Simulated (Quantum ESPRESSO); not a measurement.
# MgS (Niningerite): electronic free energy of the static lattice less the lowest against volume, fitted and tested on a withheld row

System: MgS (Niningerite), 1 Mg and 1 S in the cell, space group Fm-3m. From the study “MgS (Niningerite): from strain to phonon shift”.

Method: DFT LDA, scalar-relativistic, plane waves, GBRV ultrasoft pseudopotentials (Quantum ESPRESSO 7.5). Settings shared by all rows: cutoff 55 Ry, 8×8×8 k-mesh, fixed occupations, SCF threshold 1.00e-12 Ry.

Each row is one run; the cell is scaled evenly and the fractional positions agree within 0.0002.

Results; the value marked ? is withheld (times on 4 MPI ranks of Arm Neoverse V2, shared host):

```
volume (Å³/atom)  electronic free energy of the static lattice less the lowest (meV/atom)   time
          15.845                                                                    17.91    4 s
          16.351                                                                        ?  5.5 s
          16.857                                                                     0.00  5.4 s
          17.363                                                                     3.61  5.7 s
          17.868                                                                    13.97  5.8 s
```

Q: What electronic free energy of the static lattice less the lowest should the row at volume = 16.351 Å³/atom hold? Fit a suitable law to the other rows.

**Law.** Energy against volume follows the Birch–Murnaghan form, which is a polynomial in the Eulerian strain: second order (which fixes B′ at 4), a parabola in t = (V/16.857)^(−2/3) − 1. In symbols, E = c0 + c1 t + c2 t², with electronic free energy of the static lattice less the lowest in meV/atom.

**Fit.** Least squares on 4 rows gives c0 = 0.010909, c1 = 9.0415 and c2 = 9864.89.

```
volume (Å³/atom)          t  computed     fit  computed − fit
          15.845   0.042138     17.91  17.908           0.002
          16.857          0      0.00   0.011          -0.011
          17.363  -0.019524      3.61   3.595           0.015
          17.868  -0.038086     13.97  13.976          -0.006
```

The slope vanishes at t = -4.58e-4, so the minimum lies at V = 16.857 × (1 + t)^(−3/2) = 16.87 Å³/atom. There B = V d²E/dV² = (4/9)(1 + t)² (d²E/dt²) / V = 83.2 GPa.

**Prediction.** At volume = 16.351 Å³/atom, t = 0.020526, so the law predicts 4.353 meV/atom. The computed value is 4.35 meV/atom, within one unit of its last digit of the prediction. The row lies between fitted rows, so this is an interpolation.

[Host names and launcher messages were left out of these logs when they were recorded.]

[Logs are printed without paths, hosts, clocks, repeated set-up lines and the standing remarks that a program may print on its own settings, such as how far it seeks lower states.]

[Hosts, paths, dates, database ids (printed as entryN), source tags and the programs' standing remarks are cut or masked in the printed files.]
